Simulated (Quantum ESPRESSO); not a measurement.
**Ba2CoWO6: parallel and opposed starts**

A self-consistent run ends on one state, which hangs on the start. Several orders of Ba2CoWO6 are started in Quantum ESPRESSO and their energies compared.

Program: Quantum ESPRESSO 7.5. Level of theory: PBE with U = 3.5 eV on Co d (ortho-atomic projectors); plane waves with GBRV 1.5 PBE potentials, no spin-orbit coupling. Results are calculated unless marked as measured.

Report form: the programs' logs are mostly left out.

### Step 1. The structure

It takes space group Fm-3m (No. 225, cubic). The conventional cell has a = 8.108 Å, b = 8.108 Å, c = 8.108 Å, α = 90.00°, β = 90.00°, γ = 90.00°. Nearest to Ba lie 12 O at 2.87 Å. Nearest to Co lie 6 O at 2.13 Å. Nearest to W lie 6 O at 1.93 Å. O has 1 W at 1.93 Å and 1 Co at 2.13 Å and 4 Ba at 2.87 Å nearest. Farther neighbours and most contacts between anions are not listed.

Coordinates:

```cif
data_structure
_symmetry_space_group_name_H-M 'P 1'
_symmetry_Int_Tables_number 1
_cell_length_a 5.7332
_cell_length_b 5.7332
_cell_length_c 5.7332
_cell_angle_alpha 60.000
_cell_angle_beta 60.000
_cell_angle_gamma 60.000
_cell_volume 133.25
loop_
_atom_site_label
_atom_site_type_symbol
_atom_site_fract_x
_atom_site_fract_y
_atom_site_fract_z
_atom_site_occupancy
Ba1 Ba 0.25000 0.25000 0.25000 1
Ba2 Ba 0.75000 0.75000 0.75000 1
Co3 Co 0.00000 0.00000 0.00000 1
W4 W 0.50000 0.50000 0.50000 1
O5 O 0.73750 0.26250 0.26250 1
O6 O 0.26250 0.73750 0.26250 1
O7 O 0.26250 0.73750 0.73750 1
O8 O 0.73750 0.26250 0.73750 1
O9 O 0.26250 0.26250 0.73750 1
O10 O 0.73750 0.73750 0.26250 1
```

The cell comes from the Crystallography Open Database.

### Step 2. Run 1, typed as ferro +

The signs are those of the starting moments on the seeded atoms, the atoms that are given a moment.

Input file pw.in:

```
&CONTROL
  calculation = 'scf'
  prefix = 'pwscf'
  outdir = './tmp'
  pseudo_dir = './pseudo'
  disk_io = 'nowf'
  tprnfor = .true.
  tstress = .true.
/
&SYSTEM
  ibrav = 0
  celldm(1) = 8
  nat = 10
  ntyp = 4
  ecutwfc = 40
  ecutrho = 280
  nbnd = 59
  occupations = 'smearing'
  smearing = 'fd'
  degauss = 0.00367493
  nspin = 2
  starting_magnetization(1) = 0
  starting_magnetization(2) = 0.1765
  starting_magnetization(3) = 0
  starting_magnetization(4) = 0
/
&ELECTRONS
  conv_thr = 2d-08
  electron_maxstep = 150
  mixing_beta = 0.3
/
ATOMIC_SPECIES
Ba    137.3270 ba_pbe_v1.uspp.F.UPF
Co     58.9332 co_pbe_v1.2.uspp.F.UPF
W     183.8400 w_pbe_v1.2.uspp.F.UPF
O      15.9990 o_pbe_v1.2.uspp.F.UPF
CELL_PARAMETERS alat
   0.0000000000000    0.9576175325753    0.9576175325753
   0.9576175325753    0.0000000000000    0.9576175325753
   0.9576175325753    0.9576175325753    0.0000000000000
ATOMIC_POSITIONS crystal
Ba      0.2500000000    0.2500000000    0.2500000000
Ba      0.7500000000    0.7500000000    0.7500000000
Co      0.0000000000    0.0000000000    0.0000000000
W       0.5000000000    0.5000000000    0.5000000000
O       0.7375000000    0.2625000000    0.2625000000
O       0.2625000000    0.7375000000    0.2625000000
O       0.2625000000    0.7375000000    0.7375000000
O       0.7375000000    0.2625000000    0.7375000000
O       0.2625000000    0.2625000000    0.7375000000
O       0.7375000000    0.7375000000    0.2625000000
K_POINTS automatic
6 6 6 0 0 0
HUBBARD {ortho-atomic}
U Co-3d 3.5000
```

On the command line:

```bash
$ OMP_NUM_THREADS=1 mpirun -n 4 pw.x -nk 4 -in pw.in > pw.out
```

Run time: 90 s. Hardware: 4 MPI ranks of Arm Neoverse V2, shared host; peak memory 1.1 GiB.

Spin moment in the atom's sphere by atom:

```
atom  spin moment in the atom's sphere (μB)
 Ba1                                   0.00
 Ba2                                   0.00
 Co3                                   2.59
  W4                                  -0.01
  O5                                   0.06
  O6                                   0.06
  O7                                   0.06
  O8                                   0.06
  O9                                   0.06
 O10                                   0.06
```

This step gave:

| Item | Value |
| --- | --- |
| smearing term TS | 0.04420 eV |
| pressure | 5.254 GPa |
| magnetization | 3 μB |
| absolute magnetization | 3.18 μB |
| final state | ferromagnetic |

Spin density in the ac plane of the conventional cell at fractional y = 0.000, with atoms of Co and W and O within 0.2 Å of it.

Ten even steps from '0' (-0.01 × 1e0 e/Å³) to '9' (7.63 × 1e0 e/Å³), each cell a mean:
```
61000000000000000000003
10000000000000000000000
00000000000000000000000
00000000000000000000000
00000000000000000000000
00000000000000000000000
00000000000000000000000
00000000000000000000000
00000000000000000000000
00000000000100000000000
00000000001630000000000
00000000003961000000000
00000000000310000000000
00000000000000000000000
00000000000000000000000
00000000000000000000000
00000000000000000000000
00000000000000000000000
00000000000000000000000
00000000000000000000000
00000000000000000000000
30000000000000000000001
93000000000000000000016
```
Columns run along a (8.1 Å), rows up along c (8.1 Å), edges of the conventional cell, whose origin can differ from the input's. Atoms in or near the plane, at fractional coordinates: Co at (0.00, 0.00), Co at (0.50, 0.50), W at (0.50, 0.00), W at (0.00, 0.50), O at (0.26, 0.00), O at (0.76, 0.50), O at (0.74, 0.00), O at (0.24, 0.50), O at (0.00, 0.26), O at (0.50, 0.76), O at (0.50, 0.24), O at (0.00, 0.74).

Valence density in the ac plane of the conventional cell at fractional y = 0.000, with atoms of Co and W and O within 0.2 Å of it. It is the smooth field of the valence electrons, not physical close to the nuclei.

Ten steps, logarithmic in the rise over the least value, from '0' (-1 e/Å³) to '9' (40 e/Å³), each cell a mean:
```
96334565345555345653348
54333443334554334433334
33222333333333333332233
33322222234443322222233
54322222235654322222335
65322222235664322222346
65322222234553322222345
44322222233333222222334
33333332223333223333333
54333443334543333443345
55435654336984335654355
06445664337995335664355
65334553335764334554345
43333333233333233333334
43322222223333222222333
54322222233443222222335
65322222235654322222346
65322222235664322222345
43322222234553322222234
33222222233433322222233
33323333333443333333233
75333554335654345543346
97334665446055346653359
```
Columns run along a (8.1 Å), rows up along c (8.1 Å), edges of the conventional cell, whose origin can differ from the input's. Atoms in or near the plane, at fractional coordinates: Co at (0.00, 0.00), Co at (0.50, 0.50), W at (0.50, 0.00), W at (0.00, 0.50), O at (0.26, 0.00), O at (0.76, 0.50), O at (0.74, 0.00), O at (0.24, 0.50), O at (0.00, 0.26), O at (0.50, 0.76), O at (0.50, 0.24), O at (0.00, 0.74).

### Step 3. Start 2: antiferro q=(0,1/2,1/2) +−

The cell is doubled to 20 atoms to hold this order. The wavevector q is in fractions of the reciprocal vectors of the crystal's primitive cell, as the cells of these inputs are built from it; moments change sign between cells as cos(2π q·R).

Input file pw.in:

```
&CONTROL
  calculation = 'scf'
  prefix = 'pwscf'
  outdir = './tmp'
  pseudo_dir = './pseudo'
  disk_io = 'nowf'
  tprnfor = .true.
  tstress = .true.
/
&SYSTEM
  ibrav = 0
  celldm(1) = 8
  nat = 20
  ntyp = 5
  ecutwfc = 40
  ecutrho = 280
  nbnd = 110
  occupations = 'smearing'
  smearing = 'fd'
  degauss = 0.00367493
  nspin = 2
  starting_magnetization(1) = 0
  starting_magnetization(2) = 0.1765
  starting_magnetization(3) = -0.1765
  starting_magnetization(4) = 0
  starting_magnetization(5) = 0
/
&ELECTRONS
  conv_thr = 4d-08
  electron_maxstep = 150
  mixing_beta = 0.3
/
ATOMIC_SPECIES
Ba    137.3270 ba_pbe_v1.uspp.F.UPF
Co1    58.9332 co_pbe_v1.2.uspp.F.UPF
Co2    58.9332 co_pbe_v1.2.uspp.F.UPF
W     183.8400 w_pbe_v1.2.uspp.F.UPF
O      15.9990 o_pbe_v1.2.uspp.F.UPF
CELL_PARAMETERS alat
   0.0000000000000    0.9576175325753    0.9576175325753
   1.9152350651506    0.0000000000000    1.9152350651506
   1.9152350651506    0.9576175325753    0.9576175325753
ATOMIC_POSITIONS crystal
Ba      0.2500000000    0.0000000000    0.2500000000
Ba      0.2500000000    0.5000000000    0.2500000000
Ba      0.7500000000    0.0000000000    0.7500000000
Ba      0.7500000000    0.5000000000    0.7500000000
Co1     0.0000000000    0.0000000000    0.0000000000
Co2     0.0000000000    0.5000000000    0.0000000000
W       0.5000000000    0.0000000000    0.5000000000
W       0.5000000000    0.5000000000    0.5000000000
O       0.7375000000    0.0000000000    0.2625000000
O       0.7375000000    0.5000000000    0.2625000000
O       0.2625000000    0.2375000000    0.2625000000
O       0.2625000000    0.7375000000    0.2625000000
O       0.2625000000    0.0000000000    0.7375000000
O       0.2625000000    0.5000000000    0.7375000000
O       0.7375000000    0.7625000000    0.7375000000
O       0.7375000000    0.2625000000    0.7375000000
O       0.2625000000    0.7625000000    0.7375000000
O       0.2625000000    0.2625000000    0.7375000000
O       0.7375000000    0.2375000000    0.2625000000
O       0.7375000000    0.7375000000    0.2625000000
K_POINTS automatic
6 3 6 0 0 0
HUBBARD {ortho-atomic}
U Co1-3d 3.5000
U Co2-3d 3.5000
```

Elapsed: 12 min, on 4 MPI ranks; peak memory 2.4 GiB; 47 min of CPU time.

Spin moment in the atom's sphere by atom:

```
atom  spin moment in the atom's sphere (μB)
 Ba1                                   0.00
 Ba2                                   0.00
 Ba3                                   0.00
 Ba4                                   0.00
 Co5                                   2.63
 Co6                                  -2.63
  W7                                  -0.01
  W8                                   0.01
  O9                                   0.03
 O10                                  -0.03
 O11                                  -0.05
 O12                                   0.05
 O13                                   0.03
 O14                                  -0.03
 O15                                  -0.05
 O16                                   0.05
 O17                                  -0.05
 O18                                   0.05
 O19                                  -0.05
 O20                                   0.05
```

Numbers from this step:

```yaml
smearing_term_ts: 1.25e-8 eV
pressure: 5.725 GPa
magnetization: 0 μB
absolute_magnetization: 6.153 μB
final_state: antiferromagnetic
```

Spin density in the ac plane of the conventional cell at fractional y = 0.000, with atoms of Co and W and O within 0.2 Å of it.

Ten even steps from '0' (-7.20 × 1e0 e/Å³) to '9' (7.14 × 1e0 e/Å³), each cell a mean:
```
85555555555555555555556
55555555555555555555555
55555555555555555555555
55555555555555555555555
55555555555445555555555
55555555554445555555555
55555555555455555555555
55555555555555555555555
55555555554445555555555
55555555544344455555555
55554445543024454445555
55555445544134454455555
55555555554444555555555
55555555555445555555555
55555555555555555555555
55555555555445555555555
55555555555445555555555
55555555555455555555555
55555555555555555555555
55555555555555555555555
65555555555555555555555
96555555555555555555557
```
Columns run along a (8.1 Å), rows up along c (8.1 Å), edges of the conventional cell, whose origin can differ from the input's. Atoms in or near the plane, at fractional coordinates: Co at (0.00, 0.00), Co at (0.50, 0.50), W at (0.50, 0.00), W at (0.00, 0.50), O at (0.26, 0.00), O at (0.76, 0.50), O at (0.74, 0.00), O at (0.24, 0.50), O at (0.50, 0.76), O at (0.00, 0.26), O at (0.50, 0.24), O at (0.00, 0.74).

Valence density in the ac plane of the conventional cell at fractional y = 0.000, with atoms of Co and W and O within 0.2 Å of it. It is the smooth field of the valence electrons, not physical close to the nuclei.

Ten steps, logarithmic in the rise over the least value, from '_' (-1 e/Å³) to '@' (39 e/Å³), each cell a mean:
```
@@**----==++**++--==++++++++--==++**==----==%%
++==::::----==------==++++------====--::::--==
--::::::::::::::::::--------::::::::::::::::--
----::::::::::::::--======--::::::::::::::----
++==--::::::::::::--++****==::::::::::::::--++
**++--::::::::::::--++****==::::::::::::::==**
++==--::::::::::::----====--::::::::::::::--++
==--::::::::::::::::------::::::::::::::::----
==----::------::::::------::::::------::::--==
++++----==++==--::--++##**==::--==++==----==++
__**====++****==----##@@@@++----++****==--++++
++++==--++**++==----**@@%%==----++**++==--++++
++==------==----::::==++==--::::--====------++
----::::::::::::::::::----::::::::::::::::----
====--::::::::::::::--------::::::::::::::--==
**++--::::::::::::--==++++--::::::::::::::==**
**++--::::::::::::--++****==::::::::::::::==**
==--::::::::::::::--==++++--::::::::::::::--==
----::::::::::::::::--==----::::::::::::::::--
----::::::------::----====--::::------::::::--
##++--::--==++==----++++++==----==++==--::==**
@@##----==****++--==**__++++--==****++----++@@
```
Columns run along a (8.1 Å), rows up along c (8.1 Å), edges of the conventional cell, whose origin can differ from the input's. Atoms in or near the plane, at fractional coordinates: Co at (0.00, 0.00), Co at (0.50, 0.50), W at (0.50, 0.00), W at (0.00, 0.50), O at (0.26, 0.00), O at (0.76, 0.50), O at (0.74, 0.00), O at (0.24, 0.50), O at (0.50, 0.76), O at (0.00, 0.26), O at (0.50, 0.24), O at (0.00, 0.74).

### Step 4. Start 3: antiferro q=(0,0,1/2) +−

This order needs a doubled cell of 20 atoms.

Input file pw.in:

```
&CONTROL
  calculation = 'scf'
  prefix = 'pwscf'
  outdir = './tmp'
  pseudo_dir = './pseudo'
  disk_io = 'nowf'
  tprnfor = .true.
  tstress = .true.
/
&SYSTEM
  ibrav = 0
  celldm(1) = 8
  nat = 20
  ntyp = 5
  ecutwfc = 40
  ecutrho = 280
  nbnd = 110
  occupations = 'smearing'
  smearing = 'fd'
  degauss = 0.00367493
  nspin = 2
  starting_magnetization(1) = 0
  starting_magnetization(2) = 0.1765
  starting_magnetization(3) = -0.1765
  starting_magnetization(4) = 0
  starting_magnetization(5) = 0
/
&ELECTRONS
  conv_thr = 4d-08
  electron_maxstep = 150
  mixing_beta = 0.3
/
ATOMIC_SPECIES
Ba    137.3270 ba_pbe_v1.uspp.F.UPF
Co1    58.9332 co_pbe_v1.2.uspp.F.UPF
Co2    58.9332 co_pbe_v1.2.uspp.F.UPF
W     183.8400 w_pbe_v1.2.uspp.F.UPF
O      15.9990 o_pbe_v1.2.uspp.F.UPF
CELL_PARAMETERS alat
   0.0000000000000    0.9576175325753    0.9576175325753
   0.9576175325753    0.0000000000000    0.9576175325753
   1.9152350651506    1.9152350651506    0.0000000000000
ATOMIC_POSITIONS crystal
Ba      0.2500000000    0.2500000000    0.1250000000
Ba      0.2500000000    0.2500000000    0.6250000000
Ba      0.7500000000    0.7500000000    0.3750000000
Ba      0.7500000000    0.7500000000    0.8750000000
Co1     0.0000000000    0.0000000000    0.0000000000
Co2     0.0000000000    0.0000000000    0.5000000000
W       0.5000000000    0.5000000000    0.2500000000
W       0.5000000000    0.5000000000    0.7500000000
O       0.7375000000    0.2625000000    0.1312500000
O       0.7375000000    0.2625000000    0.6312500000
O       0.2625000000    0.7375000000    0.1312500000
O       0.2625000000    0.7375000000    0.6312500000
O       0.2625000000    0.7375000000    0.3687500000
O       0.2625000000    0.7375000000    0.8687500000
O       0.7375000000    0.2625000000    0.3687500000
O       0.7375000000    0.2625000000    0.8687500000
O       0.2625000000    0.2625000000    0.3687500000
O       0.2625000000    0.2625000000    0.8687500000
O       0.7375000000    0.7375000000    0.1312500000
O       0.7375000000    0.7375000000    0.6312500000
K_POINTS automatic
6 6 3 0 0 0
HUBBARD {ortho-atomic}
U Co1-3d 3.5000
U Co2-3d 3.5000
```

Elapsed: 12 min, on 4 MPI ranks; peak memory 2.1 GiB; 48 min of CPU time.

Spin moment in the atom's sphere by atom:

```
atom  spin moment in the atom's sphere (μB)
 Ba1                                   0.00
 Ba2                                   0.00
 Ba3                                   0.00
 Ba4                                   0.00
 Co5                                   2.58
 Co6                                  -2.58
  W7                                   0.00
  W8                                   0.00
  O9                                   0.05
 O10                                  -0.05
 O11                                   0.05
 O12                                  -0.05
 O13                                  -0.05
 O14                                   0.05
 O15                                  -0.05
 O16                                   0.05
 O17                                  -0.05
 O18                                   0.05
 O19                                   0.05
 O20                                  -0.05
```

This step gave:

| Quantity | Value |
| --- | --- |
| smearing term TS | 0.1001 eV |
| pressure | 5.295 GPa |
| magnetization | 0 μB |
| absolute magnetization | 6.224 μB |
| final state | antiferromagnetic |

### Step 5. The states side by side

An order is kept where moments of 0.15 μB or more survive with the typed signs; meshes match where a doubled cell samples the same k points as the first cell.

Orders:

```
                     start        final state  typed order kept  energy over the lowest (meV a seeded atom)  largest site moment (μB)  net moment (μB a cell of the first run)  mesh matched  CPU time (s)
                   ferro +      ferromagnetic               yes                                       749.2                     2.587                                        3           yes         360.1
antiferro q=(0,1/2,1/2) +-  antiferromagnetic               yes                                           0                     2.626                                        0           yes          2818
  antiferro q=(0,0,1/2) +-  antiferromagnetic               yes                                       772.3                     2.584                                        0           yes          2862
```

### Step 6. Fillings of the first corrected shells

```
                     start  type  spin             occupation numbers
                   ferro +    Co    up  0.992 0.992 0.992 0.995 0.995
                   ferro +    Co  down  0.115 0.115 0.694 0.694 0.694
antiferro q=(0,1/2,1/2) +-   Co1    up  0.992 0.992 0.995 0.995 0.995
antiferro q=(0,1/2,1/2) +-   Co1  down  0.048 0.110 0.138 0.976 0.976
antiferro q=(0,1/2,1/2) +-   Co2    up  0.048 0.110 0.138 0.976 0.976
antiferro q=(0,1/2,1/2) +-   Co2  down  0.992 0.992 0.995 0.995 0.995
  antiferro q=(0,0,1/2) +-   Co1    up  0.992 0.992 0.992 0.994 0.994
  antiferro q=(0,0,1/2) +-   Co1  down  0.118 0.118 0.690 0.690 0.695
  antiferro q=(0,0,1/2) +-   Co2    up  0.118 0.118 0.690 0.690 0.695
  antiferro q=(0,0,1/2) +-   Co2  down  0.992 0.992 0.992 0.994 0.994
```

### Step 7. Outcome

```yaml
moments_largest_by_run: 2.59, 2.63, 2.58 μB
spread_of_the_energies_of_the_runs_with_moments: 772 meV a seeded atom
```

In words: Under a U these runs seem to end in unlike orbital states: the fillings of their corrected shells differ, or their energies lie too far apart for exchange alone. The differences are then no exchange energies, and the ranking says little of the magnetic order. Seeding all runs from one set of occupation matrices is the usual remedy.

[Logs and program files are shortened in this print: banners, set-up blocks, solver, clock and traceback lines can be left out without a mark of their own.]

[Logs are printed without paths, hosts, clocks, repeated set-up lines and the standing remarks that a program may print on its own settings, such as how far it seeks lower states.]

[Hosts, paths, dates, database ids (printed as entryN), source tags and the programs' standing remarks are cut or masked in the printed files.]

[Where a cell is said to come from a database of computed structures, the database is the Materials Project.]
